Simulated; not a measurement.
# Where Zr_Si puts its levels in the gap of SiC (P6_3mc)

Charge states of Zr_Si in SiC (P6_3mc), set against the band edges. Model: a cell of 108 host atoms with 1 Si taken out and 1 Zr put in.

Main program and level: unnamed code; place-levels on r2SCAN runs: charge-transition levels and formation energies with image-charge correction and potential alignment at the atomic sites; PAW set soft_1.

Experimental background.

“Charge spill-out and work function of few-layer graphene on SiC(0001)” (2018, arxiv:1806.04908) quotes from earlier work for SiC, 6H (bulk crystal, literature): band gap (indirect gap, experimental literature value) 3.03 eV [Literature value cited in passing in the theory part; temperature and measurement method …].

Report form: the programs' logs are mostly left out.

**1. Set-up**

The cell holds 108 atoms: 53 Si, 54 C and 1 Zr. Cell: a = 9.236 Å, b = 9.236 Å, c = 15.108 Å, α = 90.0°, β = 90.0°, γ = 120.0°. It derives from SiC (space group P6_3mc). Nearest the centre at fractional (0.667, 0.667, 0.500): Zr101 at 0.00 Å, C71 at 1.89 Å, C107 at 1.89 Å, C59 at 1.89 Å, C104 at 1.89 Å, Si77 at 3.08 Å, Si53 at 3.08 Å, Si5 at 3.08 Å.

Screening for the image-charge correction: ε∞ = (7.09, 7.09, 7.35), ε0 = (10.43, 10.43, 10.95), computed on the host (DFPT, PBEsol, on the r2SCAN cell), and a cell off the functional's own equilibrium shifts the ionic part.

The cell's shortest repeat is 9.2 Å.

**2. Charge states**

A transition level is the Fermi level at which two charge states cost the same, so each charge needs its own total energy, at its own relaxed structure.

Each atom starts 0.05 Å or so off its site in a random direction: a symmetric start keeps its symmetry, and would miss off-centre moves and Jahn–Teller distortions. Forces are taken at one point at (¼, ¼, ¼). The cell holds 1 electron more than the neutral one, with a uniform background that keeps it neutral on the whole. The electron count is odd, so at least one spin is unpaired; this run locks the moment at 1 μB.

The sampling was tested on the host first: at the k-points planned (1x1x1 shifted 0.25 0.25 0.25) its energy lies -0.041 eV an atom from the dense-mesh value, a large miss, so this sampling is coarse for the host.

One state's input; the others differ in charge, spin, start and seed, and in occupations where the table says so.

Input file qm1_M1.relax/input.yaml:

```yaml
crystal:
  lattice:
    - [3.07866498, 0.0, 0.0]
    - [-1.53933249, 2.66620208, 0.0]
    - [0.0, 0.0, 15.1078644]
  atoms:
    - { symbol: Si, position: [0.33333333, 0.66666667, 0.8329854] }
    - { symbol: Si, position: [0.66666667, 0.33333333, 0.3329854] }
    - { symbol: Si, position: [0.66666667, 0.33333333, 0.66650102] }
    - { symbol: Si, position: [0.33333333, 0.66666667, 0.16650102] }
    - { symbol: Si, position: [0.0, 0.0, 0.49972248] }
    - { symbol: Si, position: [0.0, 0.0, 0.99972248] }
    - { symbol: C, position: [0.0, 0.0, 0.87436694] }
    - { symbol: C, position: [0.0, 0.0, 0.37436694] }
    - { symbol: C, position: [0.33333333, 0.66666667, 0.70799668] }
    - { symbol: C, position: [0.66666667, 0.33333333, 0.20799668] }
    - { symbol: C, position: [0.66666667, 0.33333333, 0.54152848] }
    - { symbol: C, position: [0.33333333, 0.66666667, 0.04152848] }
  supercell: [3, 3, 1]
  defects: [{ substitution: { at: 100, symbol: Zr } }]
total_charge: -1
basis:
  ecutwfc: 500
  xc_grid: 2
hamiltonian:
  xc: r2scan
  pseudopotentials: { kind: paw, paw: { folder: soft_1 } }
kpoints:
  mp_grid: { grid: [1, 1, 1], shift: [0.25, 0.25, 0.25] }
magnetization:
  spin_polarized: true
  initial_magnetization: 1
  spin_locking: { lock_magnetization: hard }
scf:
  occupations: { method: fixed }
  max_iter: 80
output:
  forces: true
  charged_corrections:
    epsilon: [7.09, 7.09, 7.35]
    static_epsilon: [10.43, 10.43, 10.95]
relax:
  f_tol: 0.02
  max_steps: 80
  random_displacement: { amplitude: 0.05, seed: 2337 }
checkpoint:
  write: "../qm1_M1.relax.run"
  compress: false
  write_wavefunctions: true
  write_every: 100000
```

Command:

```
> dft run input.yaml --threads 4 --pin off --max-ram 15073MiB --backend cpu --events-out ev --progress --plain --runs-dir out
```

The relaxed structure is kept and the sampling changed to a 2×2×2 shifted mesh.

The run of this state that the levels use, under r2SCAN:

Input file qm1_M1.point/input.yaml:

```yaml
crystal:
  checkpoint: "../qm1_M1.relax.run"
  host: checkpoint
total_charge: -1
basis:
  ecutwfc: 500
  xc_grid: 2
hamiltonian:
  xc: r2scan
  pseudopotentials: { kind: paw, paw: { folder: soft_1 } }
kpoints:
  mp_grid: { grid: [2, 2, 2], shift: [0.5, 0.5, 0.5] }
magnetization:
  spin_polarized: true
  initial_magnetization: 1
  spin_locking: { lock_magnetization: hard }
scf:
  occupations: { method: fermi_dirac, width: 0.01 }
  max_iter: 80
output:
  forces: true
  eigenvalues: true
  charged_corrections:
    epsilon: [7.09, 7.09, 7.35]
    static_epsilon: [10.43, 10.43, 10.95]
    defect_position: [0.666667, 0.666667, 0.499722]
  eigenstates: { localisation: true }
  populations: true
  efg: {}
  band_densities: [{ bands: [v1, v1] }, { bands: [c1, c1] }]
  write_density: true
  write_potential: true
  volumetric_format: npy
  elf: true
checkpoint:
  read: "../qm1_M1.relax.run"
  write: "../qm1_M1.point.run"
  compress: false
  write_wavefunctions: false
  write_every: 100000
```

Relaxations under r2SCAN at one point at (¼, ¼, ¼); times on 4 threads of Arm Neoverse V1, shared host:

| charge | moment (μB) | occupations | outcome | steps | largest displacement against the far atoms (Å) | time |
| --- | --- | --- | --- | --- | --- | --- |
| −1 | 1 | fixed | converged | 5 | 0.23 | 8.3 min |
| 0 | 0 | fixed | converged | 5 | 0.24 | 3.4 min |
| +1 | 1 | fixed | converged | 25 | 0.36 | 36 min |

Single points under r2SCAN at a 2×2×2 shifted mesh; times on 4 threads of Arm Neoverse V1, shared host:

| charge | moment (μB) | occupations | outcome | time |
| --- | --- | --- | --- | --- |
| −1 | 1 | fermi-dirac | converged | 13 min |
| 0 | 0 | fermi-dirac | converged | 4.8 min |
| +1 | 1 | fermi-dirac | converged | 11 min |

Distances (Å) from Zr101 to the nearest atoms after relaxation with r2SCAN:

| charge | moment (μB) | 1. | 2. | 3. | 4. | 5. | 6. |
| --- | --- | --- | --- | --- | --- | --- | --- |
| −1 | 1 | C 2.09 | C 2.10 | C 2.10 | C 2.11 | Si 3.08 | Si 3.09 |
| 0 | 0 | C 2.08 | C 2.09 | C 2.10 | C 2.10 | Si 3.09 | Si 3.09 |
| +1 | 1 | C 2.09 | C 2.10 | C 2.11 | C 2.13 | Si 3.06 | Si 3.08 |

**3. place-levels, r2SCAN**

A charged cell interacts with its images and the background, and its potential has another zero than the host's. place-levels removes the first by a point-charge model, screened by the static dielectric constant since the ions have relaxed around the charge, and the second by comparing potentials at atoms far from the defect.

The host is a run of the defect-free crystal in the same cutoffs, grids and k-points, so that basis and sampling errors cancel in part in the differences. The host is run in a cell of 12 atoms on a matching mesh. Its band edges are searched through the zone by a band path, so the gap is smaller than, or equal to, that on the mesh. Chemical potentials are energies per atom of Si (diamond) and Zr (hcp), run with the same functional and cutoff.

Input file levels.point.yaml:

```yaml
host:
  run: host.point.run
states: [qm1_M1.point.run, q0.point.run, qp1_M1.point.run]
geometry_from:
  qm1_M1.point.run: qm1_M1.relax.run
  q0.point.run: q0.relax.run
  qp1_M1.point.run: qp1_M1.relax.run
  host.point.run: host.relax.run
chemical_potentials:
  Si:
    energy: -639.06578
    dataset: <sha256 of the dataset>
  Zr:
    energy: -4195.051571
    dataset: "<sha256 of the dataset>"
epsilon: [7.09, 7.09, 7.35]
static_epsilon: [10.43, 10.43, 10.95]
vertical:
  - { from: qm1_M1.point.run, to: qm1_M1.point_neutral.run }
  - { from: qp1_M1.point.run, to: qp1_M1.point_neutral.run }
```

Command:

```
> dft place-levels levels.point.yaml -- --threads 4 --pin off --max-ram 15073MiB
```

Elapsed: 0.5 s, on 4 threads of Arm Neoverse V1, shared host.

Levels between the charges placed, in eV above the valence top:

|  | gap (eV) | (+1/0) | (0/−1) |
| --- | --- | --- | --- |
| r2SCAN | 2.37 | -0.18 | 2.41 |

Corrections by state:

| charge | moment (μB) | image terms and alignment (eV) | band filling (eV) | ε used | over the lowest of its charge, as the program ranks them, band filling apart (eV) |
| --- | --- | --- | --- | --- | --- |
| +1 | 1.0 | 0.310 | -0.182 | principal values (10.43, 10.43, 10.95) | 0.000 |
| 0 | 0.0 | 0.000 | - | - | 0.000 |
| −1 | 1.0 | -0.081 | -0.274 | principal values (10.43, 10.43, 10.95) | 0.000 |

The charged structures listed were also run neutral, and place-levels reads from each pair, by the potential or the spins, how wide the charge is by which they differ; that can be the carrier of either run.

| charge | rms radius (Å) | spread where it is widest against the cell (Å) | wide from (Å) | reading |
| --- | --- | --- | --- | --- |
| +1 | 3.8 | 3.25 | 2.62 | wide |
| −1 | 5.6 | 2.70 | 1.39 | wide |

The neutral runs of these pairs need not share the spin of the lowest neutral state, and very wide values only mean spread over the cell.

From the program's caveats on the states, each cut to its opening words:

- charge +1 (1 μB): it parts from the run at its places by a charge that spreads by about 3.2 Å along one vector (2.6 Å or more is wide), by its potential at epsilon [7.09, 7.09, [...]
- charge +1 (1 μB): a band-filling correction moves a carrier to the host's band edge, which changes its energy by -0.182 eV
- charge +1 (1 μB): its alignment with the host at atomic sites is doubtful: the mean over the far sites moves by +0.0623 eV from their farther parts to their nearer, more than [...]
- charge +1 (1 μB): its sublattices stand up to 0.0259 Å off the host's, which by the two runs' forces adds about +0.01 eV to its energy against the host's, and moves the band [...]
- charge +1 (1 μB), −1 (1 μB): flagged: stability check not made
- charge −1 (1 μB): it parts from the run at its places by a charge that spreads by about 2.7 Å along one vector (1.4 Å or more is wide), by its potential at epsilon [7.09, 7.09, [...]
- charge −1 (1 μB): a band-filling correction moves a carrier to the host's band edge, which changes its energy by -0.274 eV
- charge −1 (1 μB): its alignment with the host at atomic sites is doubtful: the mean over the far sites moves by -0.0557 eV from their farther parts to their nearer, more than [...]
- charge −1 (1 μB): the host's ions (past the first shell or, of a walk that freed a part, those that it held) aren't shown at rest: they stand up to 0.063 Å off their sites, 1.70 [...]
- charge −1 (1 μB): its sublattices stand up to 0.0144 Å off the host's, which by the two runs' forces adds about +0.01 eV to its energy against the host's, and moves the band [...]
- charge −1 (1 μB): its moments are held at its close (magnetization.spin_locking), by a field of 0.019 eV a Bohr magneton, and its energy and levels are of the state that this [...]

Formation energies (eV), elemental references (Δμ(Si) = 0.00 eV, Δμ(Zr) = 0.00 eV):

| charge | Fermi level at the valence top | at the conduction bottom |
| --- | --- | --- |
| +1 | 2.45 | 4.82 |
| 0 | 2.27 | 2.27 |
| −1 | 4.68 | 2.31 |

**4. The same at the relaxations' own k-points**

The relaxations' own energies give the levels at their sampling, for comparison.

Input file levels.relax_mesh.yaml:

```yaml
host:
  run: host.relax.run
states: [qm1_M1.relax.run, q0.relax.run, qp1_M1.relax.run]
chemical_potentials:
  Si:
    energy: -639.06578
    dataset: <sha256 of the dataset>
  Zr:
    energy: -4195.051571
    dataset: "<sha256 of the dataset>"
```

Command:

```
> dft place-levels levels.relax_mesh.yaml -- --threads 4 --pin off --max-ram 15073MiB
```

Wall time 0.16 s (4 threads).

Levels between neighbouring charges, in eV above the valence top:

|  | gap (eV) | (+1/0) | (0/−1) |
| --- | --- | --- | --- |
| one point at (¼, ¼, ¼) | 2.38 | -0.14 | 2.42 |
| a 2×2×2 shifted mesh | 2.37 | -0.18 | 2.41 |

Going from one point at (¼, ¼, ¼) to a 2×2×2 shifted mesh moves formation energies against the elements by up to 0.34 eV; band-filling terms, which differ between samplings, are in these energies.

**5. Outcome**

| Property | Result |
| --- | --- |
| gap of the host | 2.37 eV (r2SCAN) |
| level (plus 1/0) | 0.18 eV below the valence top (-0.36 eV above the valence top without the band-filling term) |
| level (0/minus 1) | 2.41 eV above the valence top, past the conduction bottom (2.68 eV above the valence top without the band-filling term) |
| lowest of the charges placed, just above the valence top (0.02 eV) | 0 |
| lowest of the charges placed, just below the conduction bottom (0.02 eV) | 0 |
| lowest formation energy at mid-gap of the charges run, elemental references | 2.27 eV |

**Reading.** Of the charges placed (−1, 0 and +1), 0 is the lowest from 0.02 eV above the valence top to 0.02 eV below the conduction bottom, a gap of 2.37 eV. States placed: +1 at 1 μB; 0 at 0 μB; −1 at 1 μB. Other spin states or structures, where not listed, weren't placed. The program finds carriers beyond a band edge of the host and adds a band-filling term at charge −1 (-0.27 eV) and +1 (-0.18 eV); steps to such a charge show no bound level, and a defect level inside a band would be read the same way. Zr is taken at its element; compounds, which aren't counted here, bound the chemical potentials and would shift these formation energies. Going from one point at (¼, ¼, ¼) to a 2×2×2 shifted mesh moves formation energies against the elements by up to 0.34 eV; band-filling terms, which differ between samplings, are in these energies. The program doubts the alignment of potentials for at least one state, a sign that the cell is small. Limits: r2SCAN makes the gap too small and tends to spread out bound carriers; force components of up to 0.35 eV/Å remain in a run at the final settings.

Calculation against experiment:

| quantity | measured | r2SCAN |
| --- | --- | --- |
| band gap (least gap of the host) (eV) | 3.03 | 2.37 (-0.66 eV) |

Measured values from arxiv:1806.04908 (2018).

**Verdict.** The band gap is off by -0.66 eV: a clear miss. Local and semilocal functionals usually give gaps below the measured ones. Zero-point and thermal motion shift the measured gap.

[Logs are printed without paths, hosts, clocks, repeated set-up lines and the standing remarks that a program may print on its own settings, such as how far it seeks lower states.]

[Hosts, paths, dates, database ids (printed as entryN), source tags and the programs' standing remarks are cut or masked in the printed files.]

[Where a table of states has a column of steps, it counts the stored structures, which are thinned; the runs took as many ionic steps or more.]

[A defect's name tells the site on which it was built; relaxed atoms can leave that site.]

[For some hosts the program warned that the k-mesh of the response run may be too coarse for force constants and the static dielectric constant; such warnings are not shown here.]
